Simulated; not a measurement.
# ScOF (P2_1/c): the host for defect calculations, part 2 of 3

Before any defect goes in: ScOF (P2_1/c) at rest, and how it screens a charge.

Plane-wave PAW DFT, LDA; relaxation of the host's cell and atoms; PAW set soft_1 (the session's first sound run).

So far: The structure; Host cell relaxation.

## 3. Dielectric tensors of the host

The response to a uniform electric field gives the electronic dielectric tensor.

This step: plane-wave PAW DFPT, PBEsol; dielectric tensors, Born charges and zone-centre modes of the host; PAW set soft_1.

Contents of eps/input.yaml:

```yaml
crystal:
  lattice:
    - [5.0914043642, 0.0, -0.0113234788]
    - [0.0, 5.0664242265, 0.0]
    - [-0.8941653333, 0.0, 5.0783432806]
  atoms:
    - { symbol: Sc, position: [0.692512631, 0.4708253463, 0.28819924] }
    - { symbol: Sc, position: [0.307487369, 0.9708253463, 0.21180076] }
    - { symbol: Sc, position: [0.307487369, 0.5291746537, 0.71180076] }
    - { symbol: Sc, position: [0.692512631, 0.0291746537, 0.78819924] }
    - { symbol: O, position: [0.5451607604, 0.7462720139, 0.0119058359] }
    - { symbol: O, position: [0.4548392396, 0.2462720139, 0.4880941641] }
    - { symbol: O, position: [0.4548392396, 0.2537279861, 0.9880941641] }
    - { symbol: O, position: [0.5451607604, 0.7537279861, 0.5119058359] }
    - { symbol: F, position: [0.9428605254, 0.3257282114, 0.6573961634] }
    - { symbol: F, position: [0.0571394746, 0.8257282114, 0.8426038366] }
    - { symbol: F, position: [0.0571394746, 0.6742717886, 0.3426038366] }
    - { symbol: F, position: [0.9428605254, 0.1742717886, 0.1573961634] }
basis:
  ecutwfc: 420
hamiltonian:
  xc: pbesol
  pseudopotentials: { kind: paw, paw: { folder: soft_1 }, xc_functional: pbe }
kpoints:
  mp_grid: { grid: [5, 5, 5] }
scf:
  occupations: { method: fixed }
  max_iter: 100
phonons:
  method: dfpt
  dielectric: true
  rigid_motions: translations
```

On the command line:

```
$ dft run input.yaml --threads 4 --pin off --max-ram 15073MiB --backend cpu --events-out ev --progress --plain --runs-dir out
```

Numbers of over 12 decimals in the logs are rounded to 6 here.

Log:

```text
[...]
Crystal: 12 atoms, lattice volume = 130.946 Å³
Basis set: ecut = 420 eV, 2551 PW (Γ), exchange–correlation on 72×72×72 points (8 copies of the dense FFT grid, shifted against one another)
Bands: 60, of which v1, the nominal top of the filled ones, is band 48 counted from 1 (47 counted from 0)
Symmetry: 4 space group operations
k-points: 63 of 125 (irreducible under 1 space group operation, time reversal used)
[...]
SCF iter   1: F=—  HF=-13937.191947 eV  |F-HF|=—  |Δ(HF+E_count)|=         —  Δρ=3.26e-1  dr2=1.88e2  ethr=3.10e-3  ⟨swp⟩=5.0  Hψ=13035  notcnv=0  defer=585
[...]
SCF iter  15: F=-13915.011442 eV  HF=-13915.011442 eV  |F-HF|=1.09e-11  |Δ(HF+E_count)|=  1.20e-10  Δρ=6.97e-8  dr2=9.61e-12  ethr=1.00e-12  ⟨swp⟩=15.6  Hψ=22701  notcnv=0
SCF 1 converged in 15 iterations: F = -13915.011442 eV  dr2 = 9.61e-12
[...]
NSCF: frozen V_eff on 9 k-points
DFPT response loops at Γ: preconditioner auto → none (the input reference at scf.mixing.eps_inf says where Resta's filter doesn't serve); β = 0.50; Broyden in place of MSR1
SCF converged after 15 iterations
Free energy (F): -13915.011442 eV
[...]
Internal energy: -13915.011442 eV  (E = F + TS)
E sigma→0 (E₀):  -13915.011442 eV
Fermi energy:    7.787896 eV
[...]
--- Band table (eV; the first three rows and the last of 63) ---
[...]
[... further k-points left out ...]
--- Phonons (Γ-DFPT): 9 representative perturbations + reference, on 63 of 125 k-points (Σ response iterations 36) ---
  k mesh reduced under 1 symmetry operation, with k and −k counted as one. Each operation leaves every solved perturbation unchanged. A smaller set is not considered because the run solves the response to a homogeneous field
  ASR residual: 3.960e-5 → 0.000e0 eV/Å²; symmetrization residual: 1.535e-6 eV/Å²
  ASR residual per site (eV/Å²): 3.06e-5 3.06e-5 3.06e-5 3.06e-5 3.11e-5 3.11e-5 3.11e-5 3.11e-5 3.96e-5 3.96e-5 3.96e-5 3.96e-5
  Γ frequencies (cm⁻¹): 0.00 0.00 0.00 66.32 162.85 169.56 223.48 233.65 246.73 246.99 269.86 277.90 278.45 281.23 283.03 321.23 331.30 340.34 344.01 347.72 354.48 377.66 406.63 421.97 432.72 434.56 443.15 451.33 472.19 474.81 479.17 571.63 584.06 603.52 [...]
  ε∞ (high-frequency dielectric tensor):
        3.347440    -0.000000    -0.086049
       -0.000000     4.068385    -0.000000
       -0.086050    -0.000000     3.972461
  ε⁰ (static dielectric tensor: ions relaxed, cell fixed):
        8.550344     0.000000    -0.756678
        0.000000    13.836857     0.000000
       -0.756678     0.000000    12.780273
  ε⁰ − ε∞ (ionic part):
        5.202905     0.000000    -0.670628
        0.000000     9.768472     0.000000
       -0.670628     0.000000     8.807812
  softest optical mode at Γ: 66.32 cm⁻¹; the repairs (sum rule, projections) moved no ω² at Γ by more than (1.41 cm⁻¹)²
  Born effective charges Z* (e; rows j = field, columns β = displacement):
    site 0:
         3.24958   -0.10829   -0.05552
         0.04231    3.99479    0.02836
        -0.06632    0.09716    3.78922
    site 1:
         3.24958    0.10829   -0.05552
        -0.04231    3.99479   -0.02836
        -0.06632   -0.09716    3.78922
    site 2:
         3.24958   -0.10829   -0.05552
         0.04231    3.99479    0.02836
        -0.06632    0.09716    3.78922
    site 3:
         3.24958    0.10829   -0.05552
        -0.04231    3.99479   -0.02836
        -0.06632   -0.09716    3.78922
    site 4:
        -1.49661   -0.01593    0.22640
         0.05624   -2.76440    0.16804
         0.22028    0.33234   -2.67789
    site 5:
        -1.49661    0.01593    0.22640
        -0.05624   -2.76440   -0.16804
         0.22028   -0.33234   -2.67789
    site 6:
        -1.49661   -0.01593    0.22640
         0.05624   -2.76440    0.16804
         0.22028    0.33234   -2.67789
    site 7:
        -1.49661    0.01593    0.22640
        -0.05624   -2.76440   -0.16804
         0.22028   -0.33234   -2.67789
    site 8:
        -1.75297   -0.50247   -0.17088
        -0.49763   -1.23039    0.26865
        -0.15396    0.25752   -1.11132
    site 9:
        -1.75297    0.50247   -0.17088
         0.49763   -1.23039   -0.26865
        -0.15396   -0.25752   -1.11132
    site 10:
        -1.75297   -0.50247   -0.17088
[...]
site 11:
[...]
Z* charge neutrality: 6.568e-5 e pre-enforcement
  k-mesh period / interband length: 25.3 Å / 1.20 Å = 21.14 at k = (0.0000, 0.0000, 0.0000), direct gap 4.906 eV — 14 or more, which is no proof of convergence
  optical modes at Γ without the LO–TO term, one row a degenerate level:
      ω (cm⁻¹)  modes    IR ((D/Å)²/amu)
[...]
optical modes at Γ + LO–TO along q̂ = [1.0000, 0.0000, 0.0000]:
      ω (cm⁻¹)  modes    IR ((D/Å)²/amu)
[...]
optical modes at Γ + LO–TO along q̂ = [0.0000, 1.0000, 0.0000]:
      ω (cm⁻¹)  modes    IR ((D/Å)²/amu)
[...]
optical modes at Γ + LO–TO along q̂ = [0.0000, 0.0000, 1.0000]:
      ω (cm⁻¹)  modes    IR ((D/Å)²/amu)
[...]
432.72      1             0.0000
        434.56      1             0.0000
        451.33      1             4.2810
        467.18      1             7.4635
        472.19      1             0.0000
        479.17      1             0.0000
        569.12      1             4.8840
        584.06      1             0.0000
        603.52      1             0.0000
        689.58      1             3.0106
        690.74      1             0.0000
        715.11      1            76.8536
```

Wall time 3.7 min (4 threads of Intel Xeon Platinum 8175M at 2.50GHz (Skylake/Cascade Lake), shared host); peak memory 2.4 GiB.

In the SCF lines HF is the Harris–Foulkes energy and dr2 the Hartree energy of the density residual, in eV; the loop may stop once dr2 is under the threshold and the program's other checks hold. Hψ counts applications of the Hamiltonian.

Electronic dielectric tensor:

```
 3.35  0.00 -0.09
 0.00  4.07  0.00
-0.09  0.00  3.97
```

Static dielectric tensor:

```
 8.55  0.00 -0.76
 0.00 13.84  0.00
-0.76  0.00 12.78
```

The principal values of the electronic dielectric tensor are 3.34, 3.98 and 4.07. The principal values of the static dielectric tensor are 8.42, 12.91 and 13.84.

## 4. Primitive cell on a dense mesh

A dense mesh gives the host's converged energy, against which the supercell's sampling is tested.

This step: plane-wave PAW DFT, LDA; single point of the host's primitive cell on a dense mesh; PAW set soft_1.

dense/input.yaml, as its differences from eps/input.yaml of step 3:

```diff
@@ -20,13 +20,10 @@
   ecutwfc: 420
+  xc_grid: 2
 hamiltonian:
-  xc: pbesol
+  xc: lda
   pseudopotentials: { kind: paw, paw: { folder: soft_1 }, xc_functional: pbe }
 kpoints:
-  mp_grid: { grid: [5, 5, 5] }
+  mp_grid: { grid: [6, 6, 6] }
 scf:
-  occupations: { method: fixed }
-  max_iter: 100
-phonons:
-  method: dfpt
-  dielectric: true
-  rigid_motions: translations
+  occupations: { method: fermi_dirac, width: 0.01 }
+  max_iter: 80
```

Log:

```text
[...]
Crystal: 12 atoms, lattice volume = 130.946 Å³
Basis set: ecut = 420 eV, 2551 PW (Γ), exchange–correlation on 72×72×72 points (8 copies of the dense FFT grid, shifted against one another)
Bands: 60, of which v1, the nominal top of the filled ones, is band 48 counted from 1 (47 counted from 0)
Symmetry: 4 space group operations
[...]
k-points: 80 of 216
[...]
SCF iter   1: F=—  HF=-13800.555643 eV  |F-HF|=—  |Δ(HF+E_count)|=         —  Δρ=3.36e-1  dr2=1.99e2  ethr=3.10e-3  ⟨swp⟩=6.0  Hψ=18023  notcnv=0  defer=17
[...]
SCF iter  11: F=-13777.531290 eV  HF=-13777.531290 eV  |F-HF|=2.57e-9  |Δ(HF+E_count)|=   7.19e-8  Δρ=3.61e-6  dr2=1.50e-8  ethr=1.36e-10  ⟨swp⟩=3.0  Hψ=10363  notcnv=0
SCF 1 converged in 11 iterations: F = -13777.531290 eV  dr2 = 1.50e-8
[...]
SCF converged after 11 iterations
Free energy (F): -13777.531290 eV
[...]
Internal energy: -13777.531290 eV  (E = F + TS)
E sigma→0 (E₀):  -13777.531290 eV
Fermi energy:    9.819866 eV
[...]
```

Wall time 11 s (4 threads); peak memory 0.82 GiB; 42 s of CPU time.

## 5. Self-consistent run

This step: plane-wave PAW DFT, LDA; single point of the defect-free supercell, a test of its k-points; PAW set soft_1.

System of this step: ScOF (P2_1/c). Symmetry: P2_1/c, No. 14, monoclinic system. The conventional cell has a = 5.091 Å, b = 5.066 Å, c = 5.156 Å, α = 90.00°, β = 100.11°, γ = 90.00°. Nearest to Sc lie 4 O at 2.04 to 2.10 Å and 3 F at 2.10 to 2.22 Å. O has 4 Sc at 2.04 to 2.10 Å nearest. Nearest to F lie 3 Sc at 2.10 to 2.22 Å. Farther neighbours and most contacts between anions are not listed.

Contents of pristine.sampling/input.yaml:

```yaml
crystal:
  lattice:
    - [-0.8941653333, 5.0664242265, 5.0783432806]
    - [4.1972390309, 0.0, 5.0670198018]
    - [5.0914043642, 5.0664242265, -0.0113234788]
  atoms:
    - { symbol: Sc, position: [0.0332559776, 0.2549432623, 0.4375693687] }
    - { symbol: Sc, position: [0.5332559776, 0.7549432623, 0.9375693687] }
    - { symbol: Sc, position: [0.4375693687, 0.7742313914, 0.5332559776] }
    - { symbol: Sc, position: [0.9375693687, 0.2742313914, 0.0332559776] }
    - { symbol: Sc, position: [0.4667440224, 0.2450567377, 0.0624306313] }
    - { symbol: Sc, position: [0.9667440224, 0.7450567377, 0.5624306313] }
    - { symbol: Sc, position: [0.0624306313, 0.7257686086, 0.9667440224] }
    - { symbol: Sc, position: [0.5624306313, 0.2257686086, 0.4667440224] }
    - { symbol: O, position: [0.1065085447, 0.9053972912, 0.6397634692] }
    - { symbol: O, position: [0.6065085447, 0.4053972912, 0.1397634692] }
    - { symbol: O, position: [0.1397634692, 0.3483306949, 0.1065085447] }
    - { symbol: O, position: [0.6397634692, 0.8483306949, 0.6065085447] }
    - { symbol: O, position: [0.3934914553, 0.5946027088, 0.8602365308] }
    - { symbol: O, position: [0.8934914553, 0.0946027088, 0.3602365308] }
    - { symbol: O, position: [0.3602365308, 0.1516693051, 0.3934914553] }
    - { symbol: O, position: [0.8602365308, 0.6516693051, 0.8934914553] }
    - { symbol: F, position: [0.0201319247, 0.6372642387, 0.3055962867] }
    - { symbol: F, position: [0.5201319247, 0.1372642387, 0.8055962867] }
    - { symbol: F, position: [0.3055962867, 0.5370075499, 0.5201319247] }
    - { symbol: F, position: [0.8055962867, 0.0370075499, 0.0201319247] }
    - { symbol: F, position: [0.4798680753, 0.8627357613, 0.1944037133] }
    - { symbol: F, position: [0.9798680753, 0.3627357613, 0.6944037133] }
    - { symbol: F, position: [0.1944037133, 0.9629924501, 0.9798680753] }
    - { symbol: F, position: [0.6944037133, 0.4629924501, 0.4798680753] }
basis:
  ecutwfc: 420
  xc_grid: 2
hamiltonian:
  xc: lda
  pseudopotentials: { kind: paw, paw: { folder: soft_1 }, xc_functional: pbe }
kpoints:
  mp_grid: { grid: [1, 1, 1], shift: [0.25, 0.25, 0.25] }
scf:
  occupations: { method: fermi_dirac, width: 0.01 }
  max_iter: 80
```

Log:

```text
[...]
Crystal: 24 atoms, lattice volume = 261.891 Å³
Basis set: ecut = 420 eV, 5067 PW (Γ), exchange–correlation on 100×90×100 points (8 copies of the dense FFT grid, shifted against one another)
Bands: 120, of which v1, the nominal top of the filled ones, is band 96 counted from 1 (95 counted from 0)
Symmetry: 4 space group operations
k-points: 1
[...]
SCF iter   1: F=—  HF=-27600.712346 eV  |F-HF|=—  |Δ(HF+E_count)|=         —  Δρ=3.44e-1  dr2=4.19e2  ethr=3.10e-3  ⟨swp⟩=6.0  Hψ=443  notcnv=0  defer=8
[...]
SCF iter  12: F=-27554.899084 eV  HF=-27554.899084 eV  |F-HF|=1.95e-8  |Δ(HF+E_count)|=   2.88e-8  Δρ=4.61e-6  dr2=4.81e-8  ethr=1.36e-10  ⟨swp⟩=3.0  Hψ=220  notcnv=0
SCF 1 converged in 12 iterations: F = -27554.899084 eV  dr2 = 4.81e-8
[...]
SCF converged after 12 iterations
Free energy (F): -27554.899084 eV
[...]
Internal energy: -27554.899084 eV  (E = F + TS)
E sigma→0 (E₀):  -27554.899084 eV
Fermi energy:    9.763881 eV
[...]
```

The job ended after 1.3 s (4 threads; peak memory 0.54 GiB; 4 s of CPU time).

This step gave:

```yaml
energy_over_dense_mesh: 0.006812 eV/atom
```

(Part 2 of 3 ends here.)

[Logs are printed without paths, hosts, clocks, repeated set-up lines and the standing remarks that a program may print on its own settings, such as how far it seeks lower states.]

[Hosts, paths, dates, database ids (printed as entryN), source tags and the programs' standing remarks are cut or masked in the printed files.]

[Runs of the host that timed out are not shown.]

[For some hosts the program warned that the k-mesh of the response run may be too coarse for force constants and the static dielectric constant; such warnings are not always shown.]
